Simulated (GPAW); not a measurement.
### CdCl2 (R-3m): one start, several treatments of the self-energy

Symmetry: R-3m, No. 166, trigonal system. The conventional cell has a = 3.850 Å, b = 3.850 Å, c = 17.460 Å, α = 90.00°, β = 90.00°, γ = 120.00°. Nearest to Cd lie 6 Cl at 2.66 Å. Nearest to Cl lie 3 Cd at 2.66 Å. Farther neighbours and most contacts between anions are not listed.

```xyz
3
Lattice="1.9250 1.1114 5.8200 -1.9250 1.1114 5.8200 0.0000 -2.2228 5.8200" Properties=species:S:1:pos:R:3 pbc="T T T"
Cd    0.0000    0.0000    0.0000
Cl    0.0000    0.0000    4.3650
Cl    0.0000    0.0000   13.0950
```

```
method                                  : DFT, LDA, plane waves, PAW (and 3 further levels or steps)
program                                 : GPAW 26.7.0
settings of one run                     : cutoff 450 eV, GPAW PAW setups 1.2.1 data release, 4×4×4 k-mesh, nbands 261
cost                                    : 6 runs, 9 min in all on 4 MPI ranks of Arm Neoverse V1, shared host (the runs of this entry)
notes                                   : The database entry behind the starting cell has ideal inner coordinates that were not refined. The cell and positions come from the Crystallography Open Database and are kept as given unless a step says otherwise. Limits: no spin-orbit coupling. Bands and cutoff are finite, so the gap is not at the basis limit. The miss can reach some tenths of an eV and take either sign; the mesh is an error of its own. The program warns of a poor linear fit in the extrapolation of some level, so the extrapolated values are rough.
G0W0, Godby-Needs plasmon pole          : 5.112 eV
one-shot HSE06                          : 4.744 eV
G0W0, extrapolated in the cutoff        : 5.248 eV
one-shot PBE0                           : 5.513 eV
G0W0, full frequency, Hilbert transform : 5.083 eV
known limits                            : not at the basis limit; d shell near the gap, gap tends to lie low; no spin-orbit coupling
```

One-shot HSE06: −0.369 eV against G0W0, Godby-Needs plasmon pole. G0W0, extrapolated in the cutoff: +0.135 eV against G0W0, Godby-Needs plasmon pole, at other bands or cutoff, so not like for like.

[Paths, hosts, dates, memory and timing lines, banners, echoed tables and standing remarks are left out of the program output.]

[Logs are printed without paths, hosts, clocks, repeated set-up lines and the standing remarks that a program may print on its own settings, such as how far it seeks lower states.]

[Runs of the session that timed out or met a known fault of the program may be left out.]

[Hosts, paths, dates, database ids (printed as entryN), source tags and the programs' standing remarks are cut or masked in the printed files.]
